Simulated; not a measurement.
# Magnetic state of Fe3Ge from several starts

Does Fe3Ge prefer parallel or opposed moments?

Main program and level: unnamed code; PBEsol; plane-wave spin-polarised DFT, collinear, PAW, self-consistent single point; PAW set soft_1.

## Step 1: The structure

Symmetry: Fm-3m, No. 225, cubic system. Conventional cell: a = 5.751 Å, b = 5.751 Å, c = 5.751 Å, α = 90.00°, β = 90.00°, γ = 90.00°. Nearest to Fe lie 8 Fe at 2.49 Å. Fe has 4 Ge at 2.49 Å and 4 Fe at 2.49 Å nearest. Nearest to Ge lie 8 Fe at 2.49 Å. Farther neighbours are not listed.

## Step 2: Order 1, typed as ferro +++

The first start has every moment pointing the same way.

File input.yaml:

```yaml
crystal:
  lattice:
    - [0.0, 2.8755854299, 2.8755854299]
    - [2.8755854299, 0.0, 2.8755854299]
    - [2.8755854299, 2.8755854299, 0.0]
  atoms:
    - { symbol: Fe, position: [0.5, 0.5, 0.5], spin: 2.8 }
    - { symbol: Fe, position: [0.25, 0.25, 0.25], spin: 2.8 }
    - { symbol: Fe, position: [0.75, 0.75, 0.75], spin: 2.8 }
    - { symbol: Ge, position: [0.0, 0.0, 0.0] }
magnetization:
  spin_polarized: true
kpoints:
  mp_grid: { grid: [12, 12, 12] }
hamiltonian:
  xc: pbesol
  pseudopotentials: { kind: paw, paw: { folder: soft_1 }, xc_functional: pbe }
scf:
  occupations: { method: fermi_dirac, width: 0.1 }
  lower_state_search: "off"
checkpoint:
  write: ground.run
  compress: false
  write_wavefunctions: false
  write_every: 100000
output:
  write_density: true
  write_potential: true
  elf: true
  volumetric_format: npy
```

Run with:

```bash
> dft run input.yaml --threads 4 --pin off --max-ram 8192MiB --backend cpu --events-out ev --progress --plain --runs-dir out
```

Numbers of over 12 decimals in the logs are rounded to 6 here.

The log of the run:

```text
Engine: dft, x86_64-unknown-linux-gnu
Pseudopotentials: kind: paw
Pseudopotential: Fe, paw, valence charge 16, recommended cutoff 420 eV (normal), soft_1/Fe.paw
Pseudopotential: Ge, paw, valence charge 14, recommended cutoff 420 eV (normal), soft_1/Ge.paw
Functional definition: PBEsol
  exchange = pbesol_x
  correlation = pbesol_c
Crystal: 4 atoms, lattice volume = 47.556 Å³
Basis set: ecut = 420 eV, 941 PW (Γ)
Bands: 43, of which v1, the nominal top of the filled ones, is band 31 counted from 1 (30 counted from 0)
Symmetry: 48 space group operations
Space group: Fm-3m (ITA 225), of the structure as read, at distance tolerance 3.6e-5 Å
Magnetic group: BNS 225.116 (UNI 1618), of the structure as read, at distance tolerance 3.6e-5 Å
k-points: 72 of 1728
Non-local potential: Fe, projectors of the file, l = 0: 3, l = 1: 2, l = 2: 3, l = 3: 1
Non-local potential: Ge, projectors of the file, l = 0: 2, l = 1: 2, l = 2: 3, l = 3: 1
PAW form: soft (Blöchl's): semilocal exchange-correlation on the pseudo side does not see the compensation charge
PAW frozen core: Fe, regenerated for the run's functional, and the local potential with it (the file was generated under x = pbe(κ = 0.804, μ = 0.219515), c = pbe(β = 0.066725))
PAW frozen core: Ge, regenerated for the run's functional, and the local potential with it (the file was generated under x = pbe(κ = 0.804, μ = 0.219515), c = pbe(β = 0.066725))
PAW one-centre angular grid: Fe, 590 points (default); XC on 64 Gauss nodes
PAW one-centre angular grid: Ge, 590 points (default); XC on 64 Gauss nodes
Initial density: superposition of atomic densities (chi_scale 0.1, normalization cell)
Starting moments: Σ|m| = 8.4 μB on 3 of 4 sites
Initial wavefunctions: pseudopotential atomic-orbital guess
Functional: x = pbesol(κ = 0.804, μ = 0.123457), c = pbesol(β = 0.046)
iter 1 solved again at ethr=1.55e-3 eV; its pass at ethr=3.10e-3 eV (dr2=9.59e-1 eV) is discarded
SCF iter   1: F=—  HF=-17600.298134 eV  |F-HF|=—  |Δ(HF+E_count)|=         —  Δρ=5.35e-2 (↑4.97e-2 ↓5.35e-2)  dr2=9.62e-1  dr2_m=9.62e-1  M=6.572 μB ∫|m|=6.801 μB  β_m=0.30  ethr=1.55e-3  ⟨swp⟩=1.2  Hψ=27252  notcnv=0
preconditioner: auto → Kerker (q_TF=auto, 2.852 Å⁻¹)  [metal: Δε(μ)=0.009 eV  Ē_g=13.802 eV  σ=0.100 eV  W_gap=0.02  n_scr=14 (ndim 8)  ℏωp=33.2 eV  f_vac=0.000  D(μ)=3.30/eV (n_scr^D=26)]
spin=Collinear: Kerker preconditioning applied to the charge; magnetization (m = ρ↑ − ρ↓) channel mixes plain (no charge-response kernel on spin).
SCF iter   2: F=—  HF=-17600.441439 eV  |F-HF|=—  |Δ(HF+E_count)|=   1.43e-1  Δρ=4.30e-2 (↑4.30e-2 ↓3.35e-2)  dr2=6.36e-1  dr2_m=5.06e-1  M=6.495 μB ∫|m|=6.756 μB  β_m=0.30  ethr=1.55e-3  ⟨swp⟩=2.0  Hψ=7712  notcnv=0
SCF iter   3: F=—  HF=-17600.534936 eV  |F-HF|=—  |Δ(HF+E_count)|=   9.35e-2  Δρ=3.99e-2 (↑3.19e-2 ↓3.99e-2)  dr2=5.80e-1  dr2_m=4.42e-1  M=6.318 μB ∫|m|=6.638 μB  β_m=0.30  ethr=1.03e-3  ⟨swp⟩=2.0  Hψ=8114  notcnv=0  defer=141
SCF iter   4: F=—  HF=-17600.512214 eV  |F-HF|=—  |Δ(HF+E_count)|=   2.27e-2  Δρ=2.25e-2 (↑2.25e-2 ↓1.98e-2)  dr2=3.26e-2  dr2_m=1.86e-1  M=6.330 μB ∫|m|=6.655 μB  β_m=0.30  ethr=9.36e-4  ⟨swp⟩=2.2  Hψ=9932  notcnv=0  defer=303
SCF iter   5: F=—  HF=-17600.550314 eV  |F-HF|=—  |Δ(HF+E_count)|=   3.81e-2  Δρ=1.95e-2 (↑1.75e-2 ↓1.95e-2)  dr2=4.41e-3  dr2_m=1.48e-1  M=6.237 μB ∫|m|=6.591 μB  β_m=0.30  ethr=5.25e-5  ⟨swp⟩=2.0  Hψ=8681  notcnv=0  defer=302
SCF iter   6: F=—  HF=-17600.574730 eV  |F-HF|=—  |Δ(HF+E_count)|=   2.44e-2  Δρ=1.57e-2 (↑1.57e-2 ↓1.42e-2)  dr2=4.85e-3  dr2_m=9.65e-2  M=6.182 μB ∫|m|=6.549 μB  β_m=0.30  ethr=7.12e-6  ⟨swp⟩=2.2  Hψ=9155  notcnv=0  defer=302
SCF iter   7: F=—  HF=-17600.591852 eV  |F-HF|=—  |Δ(HF+E_count)|=   1.71e-2  Δρ=1.38e-2 (↑1.30e-2 ↓1.38e-2)  dr2=2.20e-3  dr2_m=7.80e-2  M=6.116 μB ∫|m|=6.498 μB  β_m=0.30  ethr=7.12e-6  ⟨swp⟩=2.5  Hψ=9071  notcnv=0  defer=302
SCF iter   8: F=—  HF=-17600.603711 eV  |F-HF|=—  |Δ(HF+E_count)|=   1.19e-2  Δρ=1.24e-2 (↑1.10e-2 ↓1.24e-2)  dr2=4.33e-3  dr2_m=5.95e-2  M=6.063 μB ∫|m|=6.455 μB  β_m=0.30  ethr=3.54e-6  ⟨swp⟩=2.2  Hψ=8895  notcnv=0  defer=302
SCF iter   9: F=—  HF=-17600.611537 eV  |F-HF|=—  |Δ(HF+E_count)|=   7.83e-3  Δρ=1.09e-2 (↑9.57e-3 ↓1.09e-2)  dr2=3.79e-3  dr2_m=4.49e-2  M=6.019 μB ∫|m|=6.417 μB  β_m=0.30  ethr=3.54e-6  ⟨swp⟩=1.5  Hψ=6206  notcnv=0  defer=302
[...]
Mixer restart at iter 15: flushing history
spin-set hold released at iteration 15 (site moments contracting): the magnetisation degrees of freedom join the quasi-Newton model from the next iteration; the mixer history was flushed
SCF iter  16: F=—  HF=-17600.628325 eV  |F-HF|=—  |Δ(HF+E_count)|=   9.63e-4  Δρ=5.67e-3 (↑3.75e-3 ↓5.67e-3)  dr2=3.13e-3  dr2_m=9.34e-3  M=5.830 μB ∫|m|=6.235 μB  β_m=0.65  ethr=4.29e-8  ⟨swp⟩=2.3  Hψ=10903  notcnv=0  defer=305
SCF iter  17: F=—  HF=-17600.631299 eV  |F-HF|=—  |Δ(HF+E_count)|=   2.97e-3  Δρ=5.48e-3 (↑5.48e-3 ↓2.90e-3)  dr2=2.37e-2  dr2_m=2.90e-3  M=5.806 μB ∫|m|=6.205 μB  β_m=0.10  ethr=4.29e-8  ⟨swp⟩=3.0  Hψ=12857  notcnv=0  defer=305
SCF iter  18: F=—  HF=-17600.630410 eV  |F-HF|=—  |Δ(HF+E_count)|=   8.89e-4  Δρ=3.09e-3 (↑3.04e-3 ↓3.09e-3)  dr2=4.79e-5  dr2_m=4.08e-3  M=5.775 μB ∫|m|=6.176 μB  β_m=0.35  ethr=4.29e-8  ⟨swp⟩=2.9  Hψ=12082  notcnv=0  defer=305
SCF iter  19: F=—  HF=-17600.632334 eV  |F-HF|=—  |Δ(HF+E_count)|=   1.92e-3  Δρ=1.25e-3 (↑1.25e-3 ↓1.14e-3)  dr2=9.69e-5  dr2_m=5.93e-4  M=5.684 μB ∫|m|=6.078 μB  β_m=0.44  ethr=4.29e-8  ⟨swp⟩=2.8  Hψ=12063  notcnv=0  defer=305
SCF iter  20: F=—  HF=-17600.632623 eV  |F-HF|=—  |Δ(HF+E_count)|=   2.89e-4  Δρ=4.50e-4 (↑2.80e-4 ↓4.50e-4)  dr2=1.63e-4  dr2_m=1.01e-5  M=5.634 μB ∫|m|=6.023 μB  β_m=0.72  ethr=4.29e-8  ⟨swp⟩=2.6  Hψ=11334  notcnv=0  defer=305
SCF iter  21: F=—  HF=-17600.632645 eV  |F-HF|=—  |Δ(HF+E_count)|=   2.11e-5  Δρ=4.86e-4 (↑2.75e-4 ↓4.86e-4)  dr2=2.38e-4  dr2_m=8.10e-6  M=5.633 μB ∫|m|=6.021 μB  β_m=0.86  ethr=4.29e-8  ⟨swp⟩=2.1  Hψ=8089  notcnv=0  defer=306
SCF iter  22: F=—  HF=-17600.632631 eV  |F-HF|=—  |Δ(HF+E_count)|=   1.37e-5  Δρ=3.05e-5 (↑3.05e-5 ↓2.62e-5)  dr2=1.04e-6  dr2_m=4.64e-8  M=5.632 μB ∫|m|=6.019 μB  β_m=0.79  ethr=4.29e-8  ⟨swp⟩=2.1  Hψ=8045  notcnv=0  defer=306
SCF iter  23: F=—  HF=-17600.632631 eV  |F-HF|=—  |Δ(HF+E_count)|=   3.85e-8  Δρ=4.54e-5 (↑2.84e-5 ↓4.54e-5)  dr2=2.83e-6  dr2_m=4.71e-8  M=5.632 μB ∫|m|=6.019 μB  β_m=0.79  ethr=1.68e-9  ⟨swp⟩=2.0  Hψ=10094  notcnv=0  defer=306
SCF iter  24: F=-17600.632631 eV  HF=-17600.632631 eV  |F-HF|=9.15e-8  |Δ(HF+E_count)|=   1.40e-7  Δρ=6.80e-6 (↑6.80e-6 ↓5.52e-6)  dr2=7.34e-8  dr2_m=1.52e-9  M=5.632 μB ∫|m|=6.019 μB  ethr=1.61e-10  ⟨swp⟩=6.6  Hψ=19992  notcnv=0
SCF 1 converged in 24 iterations: F = -17600.632631 eV  dr2 = 7.34e-8
  greatest PAW one-centre occupation: 1.001 electrons in one spin orbital (limit 2), on the Fe atom at site 0 (counted from 0), in its partial waves of l = 1
SCF converged after 24 iterations
Magnetization: 5.6317 μB (33.8158 up, 28.1842 down)
Absolute magnetization: 6.0197 μB (∫|ρ↑−ρ↓|, with the PAW one-centre terms)
Spin contamination: 0.0873 ħ² per cell (⟨S²⟩ above its minimum at these occupations)
Per-site moments (μB) at R_I (Å): [(2.557096, 1.027261), (1.604971, 1.027261), (1.604971, 1.027261), (-0.050911, 1.027261)]
Free energy (F): -17600.632631 eV
Harris-Foulkes:  -17600.632631 eV  (|F-HF|=9.15e-8)
Internal energy: -17600.518502 eV  (E = F + TS)
E sigma→0 (E₀):  -17600.575566 eV
Entropy (-TS):   -0.114129 eV (-28.532 meV/atom)
Fermi energy:    17.947559 eV
--- Per-component energies (eV) ---
  E_band       = -685.250893
  E_kinetic    = 1089.990593
  E_local      = -8068.980585  (includes V_loc(G=0)·N_el)
  E_nonlocal   = 1098.926791
  E_hartree    = 3480.034341
  E_xc         = -401.820392
  E_vxc        = -491.952479  (∫ρ·V_xc dr)
  E_paw        = -6029.809347  (= ΣΔE_a)
  E_vpaw       = -1273.304981  (= ΣTr[D̂ρ^β])
  E_aug_tail   = -0.002995  (compensation charges beyond the density's cutoff)
  E_ewald      = -8770.312452
  E_core_change = 1.455544  (= ΣΔE_core)
  E_smearing   = -0.114129  (= −TS)
  E_closure    = 0.000000  (closes the sum)
  Σ components = -17600.632631   (vs F -17600.632631, Δ=0.00e0)
--- Band table (eV; the first three rows and the last of 144) ---
  k-point 0 ↑: bands = [... 27 lower, 16.5998, 17.1560, 17.1560, 17.1560, 17.4126, 17.4126, 19.9650, 21.7604, ... 8 higher]
  k-point 1 ↑: bands = [... 27 lower, 16.5892, 17.0307, 17.0809, 17.0809, 17.4232, 17.4232, 19.9218, 21.6282, ... 8 higher]
  k-point 2 ↑: bands = [... 27 lower, 16.5564, 16.7579, 16.9140, 16.9140, 17.4096, 17.4096, 19.7229, 21.1375, ... 8 higher]
  k-point 71 ↓: bands = [... 27 lower, 17.3456, 18.0464, 18.7958, 18.8057, 18.8057, 18.9195, 19.5291, 19.5291, ... 8 higher]
```

Elapsed: 13 s, on 4 threads of AMD EPYC 7R43, shared host; peak memory 0.53 GiB.

Site moment by atom:

```tsv
atom	site moment (μB)
Fe1	2.56
Fe2	1.60
Fe3	1.60
Ge4	-0.05
```

The run ends ferromagnetic, with moments up to 2.56 μB.

Spin density in the ac plane of the conventional cell at fractional y = 0.000, with atoms of Fe and Ge within 0.2 Å of it.

Values in e/Å³, 16 rows by 16 columns, each cell a mean:
```
0.0 0.0 0.0 0.0 0.0 0.1 0.6 2.5 3.4 1.3 0.2 0.0 0.0 0.0 0.0 0.0
0.0 0.0 0.0 0.0 0.0 0.0 0.1 0.6 1.0 0.3 0.1 0.0 0.0 0.0 0.0 0.0
0.0 0.0 0.0 0.0 0.0 0.0 0.0 0.1 0.1 0.0 0.0 0.0 0.0 0.0 0.0 0.0
0.0 0.0 0.0 0.0 0.0 0.0 0.0 0.0 0.0 0.0 0.0 0.0 0.0 0.0 0.0 0.0
0.0 0.0 0.0 0.0 0.0 0.0 0.0 0.0 0.0 0.0 0.0 0.0 0.0 0.0 0.0 0.0
0.3 0.1 0.0 0.0 0.0 0.0 0.0 0.0 0.0 0.0 0.0 0.0 0.0 0.0 0.1 0.2
1.9 0.6 0.1 0.0 0.0 0.0 0.0 0.0 0.0 0.0 0.0 0.0 0.0 0.0 0.3 1.3
4.6 1.9 0.3 0.0 0.0 0.0 0.0 0.0 0.0 0.0 0.0 0.0 0.0 0.1 1.0 3.4
3.4 1.3 0.2 0.0 0.0 0.0 0.0 0.0 0.0 0.0 0.0 0.0 0.0 0.1 0.6 2.5
1.0 0.3 0.1 0.0 0.0 0.0 0.0 0.0 0.0 0.0 0.0 0.0 0.0 0.0 0.1 0.6
0.1 0.0 0.0 0.0 0.0 0.0 0.0 0.0 0.0 0.0 0.0 0.0 0.0 0.0 0.0 0.1
0.0 0.0 0.0 0.0 0.0 0.0 0.0 0.0 0.0 0.0 0.0 0.0 0.0 0.0 0.0 0.0
0.0 0.0 0.0 0.0 0.0 0.0 0.0 0.0 0.0 0.0 0.0 0.0 0.0 0.0 0.0 0.0
0.0 0.0 0.0 0.0 0.0 0.0 0.1 0.2 0.3 0.1 0.0 0.0 0.0 0.0 0.0 0.0
0.0 0.0 0.0 0.0 0.0 0.0 0.3 1.3 1.9 0.6 0.1 0.0 0.0 0.0 0.0 0.0
0.0 0.0 0.0 0.0 0.0 0.1 1.0 3.4 4.6 1.9 0.3 0.0 0.0 0.0 0.0 0.0
```
Columns run along a (5.8 Å), rows up along c (5.8 Å), edges of the conventional cell, whose origin can differ from the input's. Atoms in or near the plane, at fractional coordinates: Fe at (0.50, 0.00), Fe at (0.00, 0.50), Ge at (0.00, 0.00), Ge at (0.50, 0.50).

Valence density in the ac plane of the conventional cell at fractional y = 0.000, with atoms of Fe and Ge within 0.2 Å of it. It is the smooth field of the valence electrons, not physical close to the nuclei.

Values in e/Å³, 16 rows by 16 columns, each cell a mean:
```
22  5  1  0  0  0  3 14 19  7  1  0  0  0  2 14
 2  1  0  0  0  0  1  3  4  2  0  0  0  0  1  2
 0  0  0  0  0  0  0  0  0  0  0  0  0  0  0  0
 0  0  0  0  0  0  0  0  0  0  0  0  0  0  0  0
 0  0  0  0  0  0  0  0  0  0  0  0  0  0  0  0
 1  1  0  0  0  0  0  1  1  1  0  0  0  0  0  1
10  4  1  0  0  0  1  5  8  2  1  0  0  0  2  7
26 10  1  0  0  0  2 22 35  8  1  0  0  0  4 19
19  7  1  0  0  0  2 14 22  5  1  0  0  0  3 14
 4  2  0  0  0  0  1  2  2  1  0  0  0  0  1  3
 0  0  0  0  0  0  0  0  0  0  0  0  0  0  0  0
 0  0  0  0  0  0  0  0  0  0  0  0  0  0  0  0
 0  0  0  0  0  0  0  0  0  0  0  0  0  0  0  0
 1  1  0  0  0  0  0  1  1  1  0  0  0  0  0  1
 8  2  1  0  0  0  2  7 10  4  1  0  0  0  1  5
35  8  1  0  0  0  4 19 26 10  1  0  0  0  2 22
```
Columns run along a (5.8 Å), rows up along c (5.8 Å), edges of the conventional cell, whose origin can differ from the input's. Atoms in or near the plane, at fractional coordinates: Fe at (0.50, 0.00), Fe at (0.00, 0.50), Ge at (0.00, 0.00), Ge at (0.50, 0.50).

ELF in the ac plane of the conventional cell at fractional y = 0.000, with atoms of Fe and Ge within 0.2 Å of it. It is the smooth field of the valence electrons, not physical close to the nuclei.

Ten even steps from '_' (0.15) to '@' (0.83), each cell a mean:
```
__..----::__::##%%==____--==::__
::--==--::....::::..__::--==--::
--====--::::..______..::::--====
------::::::::::..::::::::::----
__..::::::--------==--::::::::__
____..::--====------==--::..____
++--__..--==--..__::--==::__..==
@@++____----::__--__----..__::%%
%%==____--==::____..----::__::##
::..__::--==--::::--==--::....::
____..::::--====--====--::::..__
..::::::::::----------::::::::::
--==--::::::::____..::::::------
----==--::..________..::--====--
__::--==::__..==++--__..--==--..
--__----..__::%%@@++____----::__
```
Columns run along a (5.8 Å), rows up along c (5.8 Å), edges of the conventional cell, whose origin can differ from the input's. Atoms in or near the plane, at fractional coordinates: Fe at (0.50, 0.00), Fe at (0.00, 0.50), Ge at (0.00, 0.00), Ge at (0.50, 0.50).

## Step 3: Run 2 (ferri +−−)

Opposed moments come next; the k mesh has the same density, so that energies compare.

input.yaml, the sections that differ from step 2:

```yaml
crystal:
  lattice:
    - [0.0, 2.8755854299, 2.8755854299]
    - [2.8755854299, 0.0, 2.8755854299]
    - [2.8755854299, 2.8755854299, 0.0]
  atoms:
    - { symbol: Fe, position: [0.5, 0.5, 0.5], spin: 2.8 }
    - { symbol: Fe, position: [0.25, 0.25, 0.25], spin: -2.8 }
    - { symbol: Fe, position: [0.75, 0.75, 0.75], spin: -2.8 }
    - { symbol: Ge, position: [0.0, 0.0, 0.0] }
# magnetization, kpoints, hamiltonian, scf, checkpoint: as in step 2
# output: removed
```

The log of the run:

```text
[...]
Crystal: 4 atoms, lattice volume = 47.556 Å³
Basis set: ecut = 420 eV, 941 PW (Γ)
Bands: 43, of which v1, the nominal top of the filled ones, is band 31 counted from 1 (30 counted from 0)
Symmetry: 48 space group operations
[...]
k-points: 72 of 1728
[...]
Starting moments: Σ|m| = 8.4 μB on 3 of 4 sites
[...]
SCF iter  15: F=—  HF=-17599.843952 eV  |F-HF|=—  |Δ(HF+E_count)|=   8.13e-3  Δρ=1.57e-2 (↑1.57e-2 ↓1.12e-2)  dr2=5.77e-2  dr2_m=6.93e-2  M=-0.149 μB ∫|m|=5.063 μB  β_m=0.30  ethr=1.54e-5  ⟨swp⟩=1.0  Hψ=5898  notcnv=0  defer=300
[...]
spin-set hold released at iteration 15 (site moments' squared step at or under half its running peak, from the soft ceiling on): the magnetisation degrees of freedom join the quasi-Newton model from the next iteration; the mixer history was flushed
SCF iter  16: F=—  HF=-17599.857731 eV  |F-HF|=—  |Δ(HF+E_count)|=   1.38e-2  Δρ=2.28e-2 (↑5.08e-3 ↓2.28e-2)  dr2=2.34e-1  dr2_m=6.49e-2  M=-0.245 μB ∫|m|=4.905 μB  β_m=0.35  ethr=1.54e-5  ⟨swp⟩=2.0  Hψ=11008  notcnv=0  defer=302
[...]
SCF iter  72: F=—  HF=-17599.965665 eV  |F-HF|=—  |Δ(HF+E_count)|=   8.58e-2  Δρ=2.19e-2 (↑1.63e-2 ↓2.19e-2)  dr2=2.08e-1  dr2_m=1.15e-1  M=1.365 μB ∫|m|=3.292 μB  ethr=1.57e-6  ⟨swp⟩=1.0  Hψ=20122  notcnv=0
[...]
iteration 72: the SCF's residuals had fallen too slowly under its mixing. It goes on by minimising its free energy, and can end on another state than longer mixing would; under `scf.algorithm: density_mixing` no SCF does so, but by `scf.convergence.dm_fallback`
SCF iter  73: F=—  HF=-17600.547887 eV  |F-HF|=—  |Δ(HF+E_count)|=   5.82e-1  Δρ=2.65e-2 (↑1.34e-2 ↓2.65e-2)  dr2=1.53e-1  dr2_m=1.62e-1  M=4.590 μB ∫|m|=4.779 μB  ethr=1.57e-6  ⟨swp⟩=4.8  Hψ=47883  notcnv=0
[...]
SCF iter  78: F=-17600.632631 eV  HF=-17600.632631 eV  |F-HF|=1.31e-9  |Δ(HF+E_count)|=  7.28e-12  Δρ=1.62e-6 (↑1.31e-6 ↓1.62e-6)  dr2=6.31e-10  dr2_m=8.23e-10  M=5.632 μB ∫|m|=6.019 μB  ethr=1.02e-12  ⟨swp⟩=1.2  Hψ=19476  notcnv=0
SCF 1 converged in 78 iterations: F = -17600.632631 eV  dr2 = 6.31e-10
[...]
SCF converged after 78 iterations
Magnetization: 5.6318 μB (33.8159 up, 28.1841 down)
Absolute magnetization: 6.0199 μB (∫|ρ↑−ρ↓|, with the PAW one-centre terms)
[...]
Per-site moments (μB) at R_I (Å): [(2.557032, 1.027261), (1.605065, 1.027261), (1.605065, 1.027261), (-0.050912, 1.027261)]
Free energy (F): -17600.632631 eV
[...]
Internal energy: -17600.518501 eV  (E = F + TS)
E sigma→0 (E₀):  -17600.575566 eV
Entropy (-TS):   -0.114129 eV (-28.532 meV/atom)
Fermi energy:    17.947574 eV
[...]
--- Band table (eV; the first three rows and the last of 144) ---
  k-point 0 ↑: bands = [... 27 lower, 16.5998, 17.1560, 17.1560, 17.1560, 17.4126, 17.4126, 19.9649, 21.7604, ... 8 higher]
  k-point 1 ↑: bands = [... 27 lower, 16.5892, 17.0307, 17.0809, 17.0809, 17.4231, 17.4231, 19.9218, 21.6281, ... 8 higher]
  k-point 2 ↑: bands = [... 27 lower, 16.5564, 16.7578, 16.9140, 16.9140, 17.4095, 17.4095, 19.7229, 21.1375, ... 8 higher]
  k-point 71 ↓: bands = [... 27 lower, 17.3456, 18.0464, 18.7957, 18.8056, 18.8056, 18.9194, 19.5291, 19.5291, ... 8 higher]
```

Run time: 63 s. Hardware: 4 threads; peak memory 1.1 GiB; 3.9 min of CPU time.

Site moment by atom:

```tsv
atom	site moment (μB)
Fe1	2.56
Fe2	1.61
Fe3	1.61
Ge4	-0.05
```

The run ends ferromagnetic, with moments up to 2.56 μB; some typed moments turned over.

(Part 1 of 2 ends here.)

[Logs and program files are shortened in this print: banners, set-up blocks, solver, clock and traceback lines can be left out without a mark of their own.]

[Logs are printed without paths, hosts, clocks, repeated set-up lines and the standing remarks that a program may print on its own settings, such as how far it seeks lower states.]

[Hosts, paths, dates, database ids (printed as entryN), source tags and the programs' standing remarks are cut or masked in the printed files.]

[Where a cell is said to come from a database of computed structures, the database is the Materials Project.]
